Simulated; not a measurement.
# The substitutional impurity Cu_Si in SiO2 (P3_121) at charge −1, part 2 of 2

How does the lattice of SiO2 (P3_121) respond to Cu_Si at charge −1, and which states lie at the filling edge? The model is a cell of 72 host atoms with 1 Si taken out and 1 Cu put in.

Plane-wave PAW DFT, r2SCAN; relaxation and single points of a defect supercell at fixed charge in a uniform background.

So far: The starting structure; Geometry, r2SCAN.

## Step 2: Geometry, r2SCAN (continued)

Level of this step: plane-wave PAW DFT, r2SCAN; relaxation of all atoms of a defect supercell at fixed charge in a uniform background; PAW set soft_1.

Relaxation path:

| step | energy less that of the first step (eV) | largest force component (eV/Å) |
| --- | --- | --- |
| 1 | 0.0000 | 11.0842 |
| 2 | -3.6224 | 5.5441 |
| 3 | -5.6411 | 2.3176 |
| 4 | -6.2847 | 0.8895 |
| 5 | -6.5104 | 0.3936 |
| 6 | -6.6209 | 0.1683 |
| 7 | -6.6323 | 0.0391 |
| 8 | -6.6330 | 0.0450 |
| 9 | -6.6335 | 0.0101 |

The atoms that moved most (Å, from the sites as typed, ahead of the random displacement, the mean shift of all atoms taken out):

| atom | dx | dy | dz | length |
| --- | --- | --- | --- | --- |
| O4 | 0.257 | 0.216 | -0.438 | 0.552 |
| O16 | 0.058 | 0.331 | 0.438 | 0.552 |
| O14 | -0.502 | 0.073 | -0.208 | 0.548 |
| O9 | 0.314 | -0.399 | 0.208 | 0.548 |
| O34 | -0.136 | 0.166 | 0.162 | 0.269 |
| O40 | 0.211 | -0.035 | -0.162 | 0.269 |
| O32 | -0.198 | 0.082 | -0.008 | 0.214 |
| O45 | 0.170 | -0.130 | 0.007 | 0.214 |

The largest force component ends at 0.0101 eV/Å, within the tolerance of 0.02 eV/Å. The energy fell by 6.63 eV, counted from the randomly displaced start.

Neighbours of Cu10 at the end:

| atom | distance (Å) |
| --- | --- |
| O9 | 1.791 |
| O14 | 1.791 |
| O16 | 1.833 |
| O4 | 1.833 |
| Si2 | 3.051 |
| Si12 | 3.051 |
| Si30 | 3.125 |
| Si38 | 3.125 |

## Step 3: Single point

Defect states can disperse in a cell of this size, so the energy is taken again at a 2×2×2 shifted mesh, on the relaxed structure. This run also reports how far each state near the gap is spread.

The sampling is now a 2×2×2 shifted mesh.

Contents of qm1.point/input.yaml:

```yaml
crystal:
  checkpoint: "../qm1.relax_smeared.run"
  host: checkpoint
total_charge: -1
basis:
  ecutwfc: 500
  xc_grid: 2
hamiltonian:
  xc: r2scan
  pseudopotentials: { kind: paw, paw: { folder: soft_1 } }
kpoints:
  mp_grid: { grid: [2, 2, 2], shift: [0.5, 0.5, 0.5] }
scf:
  occupations: { method: fermi_dirac, width: 0.01 }
  max_iter: 60
output:
  forces: true
  eigenvalues: true
  charged_corrections:
    epsilon: [2.49, 2.49, 2.52]
    static_epsilon: [4.64, 4.64, 4.86]
    defect_position: [0.265514, 0.265514, 0.5]
  eigenstates: { localisation: true }
  populations: true
  band_densities: [{ bands: [v1, v1] }, { bands: [c1, c1] }]
  write_density: true
  write_potential: true
  volumetric_format: npy
  elf: true
checkpoint:
  read: "../qm1.relax_smeared.run"
  write: "../qm1.point.run"
  compress: false
  write_wavefunctions: false
  write_every: 100000
```

Command:

```console
dft run input.yaml --threads 4 --pin off --max-ram 15073MiB --backend cpu --events-out ev --progress --plain --runs-dir out
```

Numbers of over 12 decimals in the logs are rounded to 6 here.

Log:

```text
[...]
crystal.checkpoint: the structure is that of <dir>, a `relax` run, at its step 9: its result, under r2scan at a charge of -1 e; 72 atoms read, 0 with a starting moment; crystal.structure_sha256 for this input is
[...]
Crystal: 72 atoms, lattice volume = 908.797 Å³
Basis set: ecut = 500 eV, 23025 PW (Γ), exchange–correlation on 144×144×160 points (8 copies of the dense FFT grid, shifted against one another)
Bands: 272, of which v1, the nominal top of the filled ones, is band 200 counted from 1 (199 counted from 0)
Symmetry: 1 space group operations
[...]
k-points: 4 of 8 (time reversal used)
[...]
Stability of the state it starts from, as read at its close in the unpolarized treatment: not read negative (Ritz values of 1 − χ₀K, real part plus size of imaginary part, from 0.97 to 1.2, by its mixing steps under no symmetry)
[...]
SCF iter   6: F=-48700.092979 eV  HF=-48700.092979 eV  |F-HF|=2.15e-8  |Δ(HF+E_count)|=   1.71e-8  Δρ=2.27e-6  dr2=4.04e-8  dr2_τ=3.51e-9  ethr=2.50e-11  ⟨swp⟩=13.0  Hψ=7495  notcnv=0
SCF 1 converged in 6 iterations: F = -48700.092979 eV  dr2 = 4.04e-8
[...]
SCF converged after 6 iterations
Free energy (F): -48700.092979 eV
[...]
Internal energy: -48700.092979 eV  (E = F + TS)
E sigma→0 (E₀):  -48700.092979 eV
Fermi energy:    4.066078 eV
[...]
--- Forces (eV/Å), atoms counted from 1 ---
  atom   1  Si    -0.00192014    -0.00267790    -0.00023399
  atom   2  Si     0.00116754     0.00076234    -0.00079368
  [... 1 atom left out ...]
  atom   4  O      0.00293825    -0.00652889    -0.00184288
  [... 4 atoms left out ...]
  atom   9  O      0.00392955    -0.00251804     0.00175561
  atom  10  Cu    -0.00340443    -0.00417859    -0.00098516
  [... 1 atom left out ...]
  atom  12  Si    -0.00081230     0.00497930     0.00030177
  [... 1 atom left out ...]
  atom  14  O     -0.00429605     0.00313153     0.00005296
  [... 1 atom left out ...]
  atom  16  O     -0.00568068    -0.00229106     0.00301304
  [... 13 atoms left out ...]
  atom  30  Si     0.00013853    -0.00112756    -0.00445247
  [... 7 atoms left out ...]
  atom  38  Si     0.00206806     0.00001916     0.00324305
  [... 6 atoms left out ...]
  atom  45  O     -0.00637838     0.00178092     0.00084963
  [... 27 atoms left out ...]
  max |Σ_I F_I| component: 2.02e-3 eV/Å
[...]
F Makov-Payne    = n/a  (the rows are of the electrons' constant alone; dft place-levels tells what screens the charge)
[...]
--- Band table (eV) ---
[...]
[... further k-points left out ...]
--- Löwdin populations: 72 sites ---
  site symbol       q [e]
     0     Si      2.2044
     1     Si      2.2516
  [... 1 atom left out ...]
     3      O      6.8362
  [... 4 atoms left out ...]
     8      O      6.8209
     9     Cu     17.5520
  [... 1 atom left out ...]
    11     Si      2.2516
  [... 1 atom left out ...]
    13      O      6.8209
  [... 1 atom left out ...]
    15      O      6.8362
  [... 13 atoms left out ...]
    29     Si      2.2401
  [... 7 atoms left out ...]
    37     Si      2.2401
  [... 6 atoms left out ...]
    44      O      6.7910
  [... 27 atoms left out ...]
  spilling = 0.013153 (of n_electrons = 400.000000)
--- Band densities, each state counted as filled ---
  window                                       electrons  max residual (eV)  cut levels
  bands: [v1, v1]                               2.000000             1.5e-9           0
  bands: [c1, c1]                               2.000000             3.5e-4           0
```

The job ended after 1.7 min (4 threads of Arm Neoverse V2, shared host; peak memory 5.6 GiB; 6.7 min of CPU time).

The column dr2 measures how far the density is from self-consistency, as an energy; F and HF (Harris–Foulkes) agree once it is small.

Under r2SCAN at a 2×2×2 shifted mesh the largest force component on this structure is 0.01 eV/Å.

States next to the filling edge at the first k-point, on the run's own zero (eigenstates.tsv). The participation number counts the atoms that a state is spread over, of 72; bands count from 0.

| spin | band | energy (eV) | occupation | participation | largest share on | share |
| --- | --- | --- | --- | --- | --- | --- |
| both | 194 | 2.260 | 2.00 | 7.3 | O9 | 0.25 |
| both | 195 | 2.459 | 2.00 | 5.6 | Cu10 | 0.25 |
| both | 196 | 2.489 | 2.00 | 5.5 | O16 | 0.29 |
| both | 197 | 3.247 | 2.00 | 4.3 | Cu10 | 0.42 |
| both | 198 | 3.439 | 2.00 | 3.7 | Cu10 | 0.45 |
| both | 199 | 3.665 | 2.00 | 3.6 | Cu10 | 0.45 |
| both | 200 | 4.467 | 0.00 | 3.8 | Cu10 | 0.46 |
| both | 201 | 9.456 | 0.00 | 64.4 | O70 | 0.02 |
| both | 202 | 10.175 | 0.00 | 53.7 | O5 | 0.04 |
| both | 203 | 10.215 | 0.00 | 56.8 | O25 | 0.03 |
| both | 204 | 10.367 | 0.00 | 60.1 | O67 | 0.03 |

Under r2SCAN at the first k-point of a 2×2×2 shifted mesh, the highest filled state is spread over 4 of 72 atoms, and the lowest empty one, 0.80 eV above it, is spread over 4 of 72 atoms.

Löwdin populations of the atoms near the centre, and their excess over far atoms of the same element, which can also hold differences between inequivalent host sites (the log counts sites from 0):

| atom | distance from the centre (Å) | electrons | excess |
| --- | --- | --- | --- |
| Cu10 | 0.12 | 17.552 | - |
| O16 | 1.79 | 6.836 | 0.040 |
| O4 | 1.80 | 6.836 | 0.040 |
| O14 | 1.83 | 6.821 | 0.025 |
| O9 | 1.84 | 6.821 | 0.025 |
| Si12 | 2.99 | 2.252 | 0.045 |
| Si2 | 3.00 | 2.252 | 0.045 |
| Si30 | 3.15 | 2.240 | 0.034 |

Smooth density of the highest filled band in the ac plane at fractional y = 0.266, through the centre, with atoms of Si and O and Cu within 0.45 Å of it.

Ten steps, logarithmic in the rise over the least value, from '_' (0.0 Å⁻³) to '@' (2.0 Å⁻³), each cell a mean:
```
________________________________________________________
________________________________________________________
________________________________________________________
________________________________________________________
________________________________________________________
________________________________________________________
______________......____________________________________
______________......____________________________________
________________________________________________________
________________....____________________________________
____________--++++--..__________________________________
____________**@@@@--..__..::..__________________________
__________..**@@##____..::::..__________________________
______..::::::::..____::--..____________________________
______..::==--..______......____________________________
______..==**==..________________________________________
____..--==**==::________________________________________
______..::--::..________________________________________
________....____________________________________________
________________________________________________________
________________________________________________________
________________________________________________________
________________________________________________________
________________________________________________________
```
Columns run along a (9.8 Å), rows up along c (10.8 Å). Atoms in or near the plane, at fractional coordinates: Si at (0.27, 0.00), Si at (0.02, 0.32), O at (0.17, 0.35), O at (0.44, 0.46), Cu at (0.28, 0.50), Si at (0.00, 0.84), O at (0.43, 0.94), Si at (0.77, 0.01), Si at (0.50, 0.33), O at (0.94, 0.44), Si at (0.78, 0.49), Si at (0.50, 0.83), O at (0.93, 0.95).

Smooth density of the lowest empty band in the ac plane at fractional y = 0.266, through the centre, with atoms of Si and O and Cu within 0.45 Å of it.

Values in Å⁻³, 13 rows by 16 columns, each cell a mean:
```
0.0 0.0 0.0 0.0 0.0 0.0 0.0 0.0 0.0 0.0 0.0 0.0 0.0 0.0 0.0 0.0
0.0 0.0 0.0 0.0 0.0 0.0 0.0 0.0 0.0 0.0 0.0 0.0 0.0 0.0 0.0 0.0
0.0 0.0 0.0 0.0 0.0 0.0 0.0 0.0 0.0 0.0 0.0 0.0 0.0 0.0 0.0 0.0
0.0 0.0 0.0 0.0 0.0 0.0 0.0 0.0 0.0 0.0 0.0 0.0 0.0 0.0 0.0 0.0
0.0 0.0 0.0 0.0 0.0 0.0 0.0 0.0 0.0 0.0 0.0 0.0 0.0 0.0 0.0 0.0
0.0 0.0 0.0 0.0 0.3 0.1 0.0 0.0 0.0 0.0 0.0 0.0 0.0 0.0 0.0 0.0
0.0 0.0 0.0 0.2 1.8 0.4 0.1 0.1 0.1 0.0 0.0 0.0 0.0 0.0 0.0 0.0
0.0 0.0 0.0 0.1 0.1 0.0 0.1 0.1 0.1 0.0 0.0 0.0 0.0 0.0 0.0 0.0
0.0 0.0 0.0 0.1 0.0 0.0 0.0 0.0 0.0 0.0 0.0 0.0 0.0 0.0 0.0 0.0
0.0 0.0 0.0 0.0 0.0 0.0 0.0 0.0 0.0 0.0 0.0 0.0 0.0 0.0 0.0 0.0
0.0 0.0 0.0 0.0 0.0 0.0 0.0 0.0 0.0 0.0 0.0 0.0 0.0 0.0 0.0 0.0
0.0 0.0 0.0 0.0 0.0 0.0 0.0 0.0 0.0 0.0 0.0 0.0 0.0 0.0 0.0 0.0
0.0 0.0 0.0 0.0 0.0 0.0 0.0 0.0 0.0 0.0 0.0 0.0 0.0 0.0 0.0 0.0
```
Columns run along a (9.8 Å), rows up along c (10.8 Å). Atoms in or near the plane, at fractional coordinates: Si at (0.27, 0.00), Si at (0.02, 0.32), O at (0.17, 0.35), O at (0.44, 0.46), Cu at (0.28, 0.50), Si at (0.00, 0.84), O at (0.43, 0.94), Si at (0.77, 0.01), Si at (0.50, 0.33), O at (0.94, 0.44), Si at (0.78, 0.49), Si at (0.50, 0.83), O at (0.93, 0.95).

ELF in the ac plane at fractional y = 0.266, through the centre, with atoms of Si and O and Cu within 0.45 Å of it. It is the smooth field of the valence electrons, not physical close to the nuclei.

Ten even steps from '0' (0.00) to '9' (0.85), each cell a mean:
```
5125775228999951257752289889
5268999438977962589994289789
3389899415899942799995147998
2258997302577411478874013542
3223442000011133323431000112
7641000010001478731000000025
7641003664101588851000000025
5420026897300377630000100013
1100025787300023200001210000
0000012343100000000012321000
1000111111125641000122211233
6100112651279994001112226899
8300111431586795113532259879
8313553111587884247996269758
7248889620379962489997237899
2259979950134321379997203565
2237999950001344235775100111
6532466410002688621110000024
7641000000003688630000000025
6531000010001466410001100024
3210001232000122100012320001
0000011343100000000123431000
0000111222122100001111112343
4001221223688730012213248998
```
Columns run along a (9.8 Å), rows up along c (10.8 Å). Atoms in or near the plane, at fractional coordinates: Si at (0.27, 0.00), Si at (0.02, 0.32), O at (0.17, 0.35), O at (0.44, 0.46), Cu at (0.28, 0.50), Si at (0.00, 0.84), O at (0.43, 0.94), Si at (0.77, 0.01), Si at (0.50, 0.33), O at (0.94, 0.44), Si at (0.78, 0.49), Si at (0.50, 0.83), O at (0.93, 0.95).

From the caveats of place-levels on the r2SCAN run of this state at a 2×2×2 shifted mesh, each cut to its opening words:

- charge −1: its alignment with the host at atomic sites is doubtful: the mean over the far sites moves by -0.0834 eV from their farther parts to their nearer, more than [...]
- charge −1: its displacements don't fall off away from the defect: farther atoms stand 0.092 Å off the host's places

## Step 4: Summary of results

```yaml
charge: −1
total_moment: none, the run has no spin polarisation
energy_over_the_lowest_state_of_this_charge_uncorrected: 0.44 eV
energy_gained_in_the_first_finished_relaxation_of_this_state_as_set_up: 6.63 eV, from the randomly displaced start
largest_displacement_from_the_ideal_sites: 0.55 Å
neighbours_of_cu10: O 1.79, O 1.79, O 1.83, O 1.83, Si 3.05, Si 3.05 Å
correction_by_place_levels_image_charge_and_alignment_r2scan: 0.34 eV
move_of_cu10_off_its_site: 0.11 Å
highest_filled_state_at_the_first_k_point: spread over 4 of 72 atoms
lowest_empty_state_at_the_first_k_point: 0.80 eV above it, spread over 4 of 72 atoms
```

What this shows: At charge −1 the cell relaxes by 6.63 eV from its start (a figure that depends in part on that start) in its first finished relaxation; after the last one (r2SCAN) atoms stand up to 0.55 Å from the ideal sites; at the first k-point the highest filled state is spread over 4 of 72 atoms and the lowest empty one lies 0.80 eV above it. place-levels (r2SCAN) holds charge −1 at 2 μB (lowest) and 0 μB (0.44 eV over the lowest), and puts (0/−1) at 1.62 eV and (−1/−2) at 3.96 eV above the valence top, with a gap of 6.60 eV. Another run of this charge, with another spin or start, lies 0.44 eV lower under r2SCAN at a 2×2×2 shifted mesh, so this is not the ground state. The energy fell by 6.633 eV from the randomly displaced start; against the sites as typed, O4 ends farthest off, by 0.55 Å, once the mean shift is taken out. Fixed occupations did not converge here, and a width of 0.01 eV did. Keep in mind: r2SCAN makes the gap too small and tends to spread out bound carriers.

[Logs are printed without paths, hosts, clocks, repeated set-up lines and the standing remarks that a program may print on its own settings, such as how far it seeks lower states.]

[Hosts, paths, dates, database ids (printed as entryN), source tags and the programs' standing remarks are cut or masked in the printed files.]

[A defect's name tells the site on which it was built; relaxed atoms can leave that site.]

[For some hosts the program warned that the k-mesh of the response run may be too coarse for force constants and the static dielectric constant; such warnings are not shown here.]
